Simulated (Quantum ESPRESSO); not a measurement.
# CaSe (Fm-3m): a volume series of phonon spectra, part 5 of 8

Which modes of CaSe drive its thermal expansion?

Measurements to reproduce:
- heat capacity C_P per formula unit 48.1 J/mol/K near room temperature (given in “High-Throughput Prediction of Finite-Temperature Properties using the Quasi-Harmonic Approximation”, 2016, arXiv:1603.06924)

Quantum ESPRESSO 7.5; DFT LDA, scalar-relativistic, plane waves, GBRV ultrasoft pseudopotentials.

So far. Step 4 (Ground state at this cell): On a basis chosen for the relaxed cell the pressure is -0.005 GPa, small enough for phonons. Step 5 (Born charges and dielectric tensor): The Born charges sum to zero within 0.0080 e; the rest is removed before use. Acoustic frequencies in this log differ from zero by the error of the sum rule, which ph.x does not impose.

The database entry behind the starting cell differs from later determinations by our own check (0.1 to 0.3 % short, probably kX units), so it need not match the best structure at ambient conditions.

## 6. Forces on a displaced cell

One atom (for the harmonic constants) or a pair of atoms (for the cubic ones) is moved by a few hundredths of an ångström; the forces on all atoms give a column of force constants. The threshold is tight because the forces are small.

System of this step: CaSe. It takes space group Imm2 (No. 44, orthorhombic). The conventional cell has a = 8.190 Å, b = 11.583 Å, c = 8.190 Å, α = 90.00°, β = 90.00°, γ = 90.00°. Nearest to Ca lie 6 Se at 2.88 to 2.91 Å. Nearest to Ca lie 6 Se at 2.90 Å. Se has 6 Ca at 2.90 Å nearest. Farther neighbours and most contacts between anions are not listed.

Contents of disp-00001.in:

```
 &control
    calculation='scf',
    prefix='x',
    outdir='./tmp',
    pseudo_dir='./pseudo',
    tprnfor=.true.,
    disk_io='none',
 /
 &system
    ibrav=0,
    nat=16,
    ntyp=2,
    ecutwfc=40.0,
    ecutrho=240.0,
    occupations='fixed',
    nbnd=66,
 /
 &electrons
    conv_thr=1.0d-11,
    mixing_beta=0.7,
    electron_maxstep=100,
 /
ATOMIC_SPECIES
 Ca     40.0780  Ca.upf
 Se     78.9710  Se.upf
CELL_PARAMETERS angstrom
     0.000000000    5.791292764    5.791292764
     5.791292764    0.000000000    5.791292764
     5.791292764    5.791292764    0.000000000
ATOMIC_POSITIONS crystal
 Ca     0.002441965   0.000000000   0.000000000
 Ca     0.500000000   0.000000000   0.000000000
 Ca     0.000000000   0.500000000   0.000000000
 Ca     0.500000000   0.500000000   0.000000000
 Ca     0.000000000   0.000000000   0.500000000
 Ca     0.500000000   0.000000000   0.500000000
 Ca     0.000000000   0.500000000   0.500000000
 Ca     0.500000000   0.500000000   0.500000000
 Se     0.250000000   0.250000000   0.250000000
 Se     0.750000000   0.250000000   0.250000000
 Se     0.250000000   0.750000000   0.250000000
 Se     0.750000000   0.750000000   0.250000000
 Se     0.250000000   0.250000000   0.750000000
 Se     0.750000000   0.250000000   0.750000000
 Se     0.250000000   0.750000000   0.750000000
 Se     0.750000000   0.750000000   0.750000000
K_POINTS automatic
 3 3 3 0 0 0
```

Command:

```
> OMP_NUM_THREADS=1 mpirun -n 2 pw.x -nk 2 -in disp-00001.in > disp-00001.out
```

Output:

```text
[banner, memory and clock lines left out]
Program PWSCF v.7.5

     Message from routine setup:
     using ibrav=0 with symmetry is DISCOURAGED, use correct ibrav instead

     G-vector sticks info

     bravais-lattice index     =            0
     lattice parameter (alat)  =      15.4771  a.u.
     unit-cell volume          =    2621.5199 (a.u.)^3
     number of atoms/cell      =           16
     number of atomic types    =            2
     number of electrons       =       128.00
     number of Kohn-Sham states=           66
     kinetic-energy cutoff     =      40.0000  Ry
     charge density cutoff     =     240.0000  Ry
     scf convergence threshold =      1.0E-11
     mixing beta               =       0.7000
     number of iterations used =            8  plain     mixing
     Exchange-correlation= SLA  PZ   NOGX NOGC
                           (   1   1   0   0   0   0   0)

     celldm(1)=  15.477093  celldm(2)=   0.000000  celldm(3)=   0.000000
     celldm(4)=   0.000000  celldm(5)=   0.000000  celldm(6)=   0.000000

     crystal axes: (cart. coord. in units of alat)
               a(1) = (   0.000000   0.707107   0.707107 )
               a(2) = (   0.707107   0.000000   0.707107 )
               a(3) = (   0.707107   0.707107   0.000000 )

     reciprocal axes: (cart. coord. in units 2 pi/alat)
               b(1) = ( -0.707107  0.707107  0.707107 )
               b(2) = (  0.707107 -0.707107  0.707107 )
               b(3) = (  0.707107  0.707107 -0.707107 )

     PseudoPot. # 1 for Ca read from file:
     ./pseudo/Ca.upf
     Pseudo is Ultrasoft + core correction, Zval = 10.0
     Using radial grid of  845 points,  6 beta functions with:
                l(1) =   0
                l(2) =   0
                l(3) =   1
                l(4) =   1
                l(5) =   2
                l(6) =   2
     Q(r) pseudized with  8 coefficients,  rinner =    1.500   1.500   1.500
                                                       1.500   1.500

     PseudoPot. # 2 for Se read from file:
     ./pseudo/Se.upf
     Pseudo is Ultrasoft + core correction, Zval =  6.0
     Using radial grid of  877 points,  6 beta functions with:
                l(1) =   0
                l(2) =   0
                l(3) =   1
                l(4) =   1
                l(5) =   2
                l(6) =   2
     Q(r) pseudized with  8 coefficients,  rinner =    1.300   1.300   1.300
                                                       1.300   1.300

     atomic species   valence    mass     pseudopotential
     Ca               10.00    40.07800     Ca( 1.00)
     Se                6.00    78.97100     Se( 1.00)

      4 Sym. Ops. (no inversion) found

   Cartesian axes

     site n.     atom                  positions (alat units)
         1        Ca     tau(   1) = (   0.0000000   0.0017267   0.0017267  )
         2        Ca     tau(   2) = (   0.0000000   0.3535534   0.3535534  )
         3        Ca     tau(   3) = (   0.3535534   0.0000000   0.3535534  )
         4        Ca     tau(   4) = (   0.3535534   0.3535534   0.7071068  )
         5        Ca     tau(   5) = (   0.3535534   0.3535534   0.0000000  )
         6        Ca     tau(   6) = (   0.3535534   0.7071068   0.3535534  )
         7        Ca     tau(   7) = (   0.7071068   0.3535534   0.3535534  )
         8        Ca     tau(   8) = (   0.7071068   0.7071068   0.7071068  )
         9        Se     tau(   9) = (   0.3535534   0.3535534   0.3535534  )
        10        Se     tau(  10) = (   0.3535534   0.7071068   0.7071068  )
        11        Se     tau(  11) = (   0.7071068   0.3535534   0.7071068  )
        12        Se     tau(  12) = (   0.7071068   0.7071068   1.0606602  )
        13        Se     tau(  13) = (   0.7071068   0.7071068   0.3535534  )
        14        Se     tau(  14) = (   0.7071068   1.0606602   0.7071068  )
        15        Se     tau(  15) = (   1.0606602   0.7071068   0.7071068  )
        16        Se     tau(  16) = (   1.0606602   1.0606602   1.0606602  )

     number of k points=     8
                       cart. coord. in units 2pi/alat
        k(    1) = (   0.0000000   0.0000000   0.0000000), wk =   0.0740741
        k(    2) = (   0.2357023   0.2357023  -0.2357023), wk =   0.2962963
        k(    3) = (   0.4714045   0.0000000  -0.0000000), wk =   0.1481481
        k(    4) = (  -0.0000000  -0.4714045   0.4714045), wk =   0.1481481
        k(    5) = (   0.2357023   0.2357023   0.2357023), wk =   0.2962963
        k(    6) = (  -0.0000000   0.4714045   0.0000000), wk =   0.2962963
        k(    7) = (  -0.4714045  -0.0000000  -0.4714045), wk =   0.5925926
        k(    8) = (   0.0000000   0.4714045   0.4714045), wk =   0.1481481

     Dense  grid:   164337 G-vectors     FFT dimensions: (  80,  80,  80)

     Smooth grid:    89625 G-vectors     FFT dimensions: (  64,  64,  64)

     Initial potential from superposition of free atoms

     starting charge     127.9617, renormalised to     128.0000
     Starting wfcs are  112 randomized atomic wfcs

     per-process dynamical memory:   190.9 Mb

     Self-consistent Calculation

     iteration #  1     ecut=    40.00 Ry     beta= 0.70
     Davidson diagonalization with overlap
     ethr =  1.00E-02,  avg # of iterations =  2.0

     Threshold (ethr) on eigenvalues was too large:
     Diagonalizing with lowered threshold

     Davidson diagonalization with overlap
     ethr =  2.80E-04,  avg # of iterations =  2.0

     total energy              =    -947.16632429 Ry
     estimated scf accuracy    <       0.31956258 Ry

     iteration #  2     ecut=    40.00 Ry     beta= 0.70
     Davidson diagonalization with overlap
     ethr =  2.50E-04,  avg # of iterations =  3.2

     total energy              =    -947.23645324 Ry
     estimated scf accuracy    <       0.06273911 Ry

     iteration #  3     ecut=    40.00 Ry     beta= 0.70
     Davidson diagonalization with overlap
     ethr =  4.90E-05,  avg # of iterations =  3.4

     total energy              =    -947.24980397 Ry
     estimated scf accuracy    <       0.00151777 Ry

     iteration #  4     ecut=    40.00 Ry     beta= 0.70
     Davidson diagonalization with overlap
     ethr =  1.19E-06,  avg # of iterations =  4.4

     total energy              =    -947.25011780 Ry
     estimated scf accuracy    <       0.00064068 Ry

     iteration #  5     ecut=    40.00 Ry     beta= 0.70
     Davidson diagonalization with overlap
     ethr =  5.01E-07,  avg # of iterations =  4.5

     total energy              =    -947.25026389 Ry
     estimated scf accuracy    <       0.00000560 Ry

     iteration #  6     ecut=    40.00 Ry     beta= 0.70
     Davidson diagonalization with overlap
     ethr =  4.38E-09,  avg # of iterations = 14.6

     total energy              =    -947.25029839 Ry
     estimated scf accuracy    <       0.00000499 Ry

     iteration #  7     ecut=    40.00 Ry     beta= 0.70
     Davidson diagonalization with overlap
     ethr =  3.90E-09,  avg # of iterations =  2.0

     total energy              =    -947.25029935 Ry
     estimated scf accuracy    <       0.00000013 Ry

     iteration #  8     ecut=    40.00 Ry     beta= 0.70
     Davidson diagonalization with overlap
     ethr =  9.87E-11,  avg # of iterations =  7.0

     total energy              =    -947.25029952 Ry
     estimated scf accuracy    <       0.00000003 Ry

     iteration #  9     ecut=    40.00 Ry     beta= 0.70
     Davidson diagonalization with overlap
     ethr =  2.35E-11,  avg # of iterations =  2.5

     total energy              =    -947.25029952 Ry
     estimated scf accuracy    <          3.6E-09 Ry

     iteration # 10     ecut=    40.00 Ry     beta= 0.70
     Davidson diagonalization with overlap
     ethr =  2.79E-12,  avg # of iterations =  6.2

     total energy              =    -947.25029952 Ry
     estimated scf accuracy    <          1.6E-10 Ry

     iteration # 11     ecut=    40.00 Ry     beta= 0.70
     Davidson diagonalization with overlap
     ethr =  1.23E-13,  avg # of iterations =  6.6

     total energy              =    -947.25029952 Ry
     estimated scf accuracy    <          4.6E-11 Ry

     iteration # 12     ecut=    40.00 Ry     beta= 0.70
     Davidson diagonalization with overlap
     ethr =  1.00E-13,  avg # of iterations =  2.0

     End of self-consistent calculation

          k = 0.0000 0.0000 0.0000 ( 11191 PWs)   bands (ev):

   -32.7411 -32.7308 -32.7307 -32.7307 -32.7306 -32.7274 -32.7274 -32.7272
   -14.1517 -14.1517 -14.1517 -14.1516 -14.1028 -14.1028 -14.1028 -14.0333
   -14.0333 -14.0333 -14.0333 -14.0332 -14.0332 -13.9977 -13.9977 -13.9977
   -13.9977 -13.9977 -13.9976 -13.9976 -13.9976 -13.9874 -13.9874 -13.9874
    -5.6524  -5.0042  -5.0037  -5.0032  -4.8200  -4.8199  -4.8195  -4.8191
     2.8516   2.8516   2.8517   2.8517   3.7340   3.7340   3.7341   5.0763
     5.0766   5.0768   5.0769   5.0769   5.0770   5.0770   5.0770   5.4402
     5.4402   5.4403   5.4404   5.4405   5.4407   6.4432   6.4432   6.4433
     8.1475   8.1476

          k = 0.2357 0.2357-0.2357 ( 11201 PWs)   bands (ev):

   -32.7385 -32.7333 -32.7299 -32.7299 -32.7298 -32.7282 -32.7282 -32.7281
   -14.1288 -14.1287 -14.1287 -14.1118 -14.0969 -14.0968 -14.0967 -14.0435
   -14.0431 -14.0427 -14.0297 -14.0244 -14.0244 -14.0244 -14.0180 -14.0178
   -14.0174 -14.0067 -14.0066 -14.0066 -13.9951 -13.9951 -13.9900 -13.9900
    -5.4625  -5.0499  -4.9597  -4.9588  -4.9588  -4.8673  -4.8664  -4.8663
     3.2157   3.2158   3.2161   3.5110   3.7496   3.7496   3.7498   4.7990
     4.7998   4.8030   4.8306   4.8337   4.8343   5.1406   5.1599   5.1604
     5.1605   5.3277   5.3325   5.3411   5.3440   5.3486   5.9873   5.9874
     8.9522   8.9550

          k = 0.4714 0.0000-0.0000 ( 11206 PWs)   bands (ev):

[...]
8.4936   9.3635

          k =-0.0000-0.4714 0.4714 ( 11192 PWs)   bands (ev):

[...]
9.4873   9.4874

          k = 0.2357 0.2357 0.2357 ( 11201 PWs)   bands (ev):

[...]
8.9532   8.9550

          k =-0.0000 0.4714 0.0000 ( 11206 PWs)   bands (ev):

[...]
8.4936   9.3633

          k =-0.4714-0.0000-0.4714 ( 11192 PWs)   bands (ev):

[...]
9.4847   9.4900

          k = 0.0000 0.4714 0.4714 ( 11192 PWs)   bands (ev):

   -32.7350 -32.7333 -32.7333 -32.7299 -32.7298 -32.7282 -32.7282 -32.7281
   -14.1003 -14.1002 -14.0970 -14.0969 -14.0900 -14.0825 -14.0824 -14.0694
   -14.0682 -14.0505 -14.0505 -14.0376 -14.0375 -14.0211 -14.0211 -14.0126
   -14.0118 -14.0117 -14.0116 -14.0071 -14.0071 -14.0055 -14.0055 -13.9895
    -5.2204  -5.1335  -5.1329  -4.9601  -4.9582  -4.8689  -4.8686  -4.8671
     3.6422   3.6452   3.6850   3.6880   3.7820   3.8865   3.8871   4.1911
     4.2089   4.4562   4.4562   4.9101   4.9123   4.9567   4.9589   5.1169
     5.1169   5.1291   5.3340   5.3342   5.4952   5.5064   5.5676   5.5706
     9.4872   9.4874

     highest occupied, lowest unoccupied level (ev):     6.4433    8.1475

!    total energy              =    -947.25029952 Ry
     estimated scf accuracy    <          1.3E-12 Ry

     The total energy is the sum of the following terms:
     one-electron contribution =    -216.60778086 Ry
     hartree contribution      =     150.38025342 Ry
     xc contribution           =    -329.62770500 Ry
     ewald contribution        =    -551.39506708 Ry

     convergence has been achieved in  12 iterations

     Forces acting on atoms (cartesian axes, Ry/au):

     atom    1 type  1   force =     0.00000000   -0.00288074   -0.00288074
     atom    2 type  1   force =    -0.00000000    0.00069868    0.00069868
     atom    3 type  1   force =     0.00056755   -0.00001752    0.00013067
     atom    4 type  1   force =    -0.00056755    0.00013067   -0.00001752
     atom    5 type  1   force =     0.00056755    0.00013067   -0.00001752
     atom    6 type  1   force =    -0.00056755   -0.00001752    0.00013067
     atom    7 type  1   force =    -0.00000000   -0.00043676   -0.00043676
     atom    8 type  1   force =    -0.00000000    0.00042229    0.00042229
     atom    9 type  2   force =    -0.00000001    0.00000761    0.00000761
     atom   10 type  2   force =    -0.00000582    0.00006989    0.00006989
     atom   11 type  2   force =    -0.00000000    0.00087089    0.00006752
     atom   12 type  2   force =     0.00000000    0.00007185    0.00080497
     atom   13 type  2   force =    -0.00000000    0.00006752    0.00087089
     atom   14 type  2   force =     0.00000000    0.00080497    0.00007185
     atom   15 type  2   force =     0.00000582    0.00006989    0.00006989
     atom   16 type  2   force =     0.00000001    0.00000761    0.00000761

     Total force =     0.004746     Total SCF correction =     0.000003
     Message from routine punch:
     Nothing written, as per user request (disk_io='none')
```

Elapsed: 2.8 min, on 2 MPI ranks of Arm Neoverse V1, shared host.

This step gave:

```
gap on the k-mesh : 1.704 eV
```

Force by atom:

| atom | x (eV/Å) | y (eV/Å) | z (eV/Å) | size |
| --- | --- | --- | --- | --- |
| Ca1 | 0.000 | -0.074 | -0.074 | 0.105 |
| Ca2 | 0.000 | 0.018 | 0.018 | 0.025 |
| Ca3 | 0.015 | 0.000 | 0.003 | 0.015 |
| Ca4 | -0.015 | 0.003 | 0.000 | 0.015 |
| Ca5 | 0.015 | 0.003 | 0.000 | 0.015 |
| Ca6 | -0.015 | 0.000 | 0.003 | 0.015 |
| Ca7 | 0.000 | -0.011 | -0.011 | 0.016 |
| Ca8 | 0.000 | 0.011 | 0.011 | 0.015 |
| Se9 | 0.000 | 0.000 | 0.000 | 0.000 |
| Se10 | 0.000 | 0.002 | 0.002 | 0.003 |
| Se11 | 0.000 | 0.022 | 0.002 | 0.022 |
| Se12 | 0.000 | 0.002 | 0.021 | 0.021 |
| Se13 | 0.000 | 0.002 | 0.022 | 0.022 |
| Se14 | 0.000 | 0.021 | 0.002 | 0.021 |
| Se15 | 0.000 | 0.002 | 0.002 | 0.003 |
| Se16 | 0.000 | 0.000 | 0.000 | 0.000 |

At this level the gap is 1.70 eV on the k-mesh of the self-consistent run, which can miss the band edges.

## 7. Forces on a displaced cell

One atom (for the harmonic constants) or a pair of atoms (for the cubic ones) is moved by a few hundredths of an ångström; the forces on all atoms give a column of force constants. The threshold is tight because the forces are small.

disp-00002.in, as its differences from disp-00001.in of step 6:

```diff
@@ -30,3 +30,3 @@
 ATOMIC_POSITIONS crystal
- Ca     0.002441965   0.000000000   0.000000000
+ Ca     0.000000000   0.000000000   0.000000000
  Ca     0.500000000   0.000000000   0.000000000
@@ -38,3 +38,3 @@
  Ca     0.500000000   0.500000000   0.500000000
- Se     0.250000000   0.250000000   0.250000000
+ Se     0.252441965   0.250000000   0.250000000
  Se     0.750000000   0.250000000   0.250000000
```

Command:

```
> OMP_NUM_THREADS=1 mpirun -n 2 pw.x -nk 2 -in disp-00002.in > disp-00002.out
```

Output:

```text
[banner, memory and clock lines left out]
Program PWSCF v.7.5

     Message from routine setup:
     using ibrav=0 with symmetry is DISCOURAGED, use correct ibrav instead

     G-vector sticks info

     bravais-lattice index     =            0
     lattice parameter (alat)  =      15.4771  a.u.
     unit-cell volume          =    2621.5199 (a.u.)^3
     number of atoms/cell      =           16
     number of atomic types    =            2
     number of electrons       =       128.00
[...]
atom    1 type  1   force =     0.00000082    0.00000788    0.00000788
     atom    2 type  1   force =     0.00000244    0.00006983    0.00006983
     atom    3 type  1   force =     0.00000000    0.00080381    0.00007336
[...]
atom   15 type  2   force =     0.00000000   -0.00007364   -0.00007364
     atom   16 type  2   force =    -0.00000000    0.00022790    0.00022790

     Total force =     0.004536     Total SCF correction =     0.000005
     Message from routine punch:
     Nothing written, as per user request (disk_io='none')
[key lines of the parts left out:]
!    total energy              =    -947.25030216 Ry
convergence has been achieved in  13 iterations
```

Elapsed: 3.1 min, on 2 MPI ranks; 6.2 min of CPU time.

[end of part 5 of 8]

[Logs are printed without paths, hosts, clocks, repeated set-up lines and the standing remarks that a program may print on its own settings, such as how far it seeks lower states.]

[Hosts, paths, dates, database ids (printed as entryN), source tags and the programs' standing remarks are cut or masked in the printed files.]

[A step with changed settings may run another functional than the one named; its input shows which.]

[Of the runs on displaced cells, only some may be shown.]
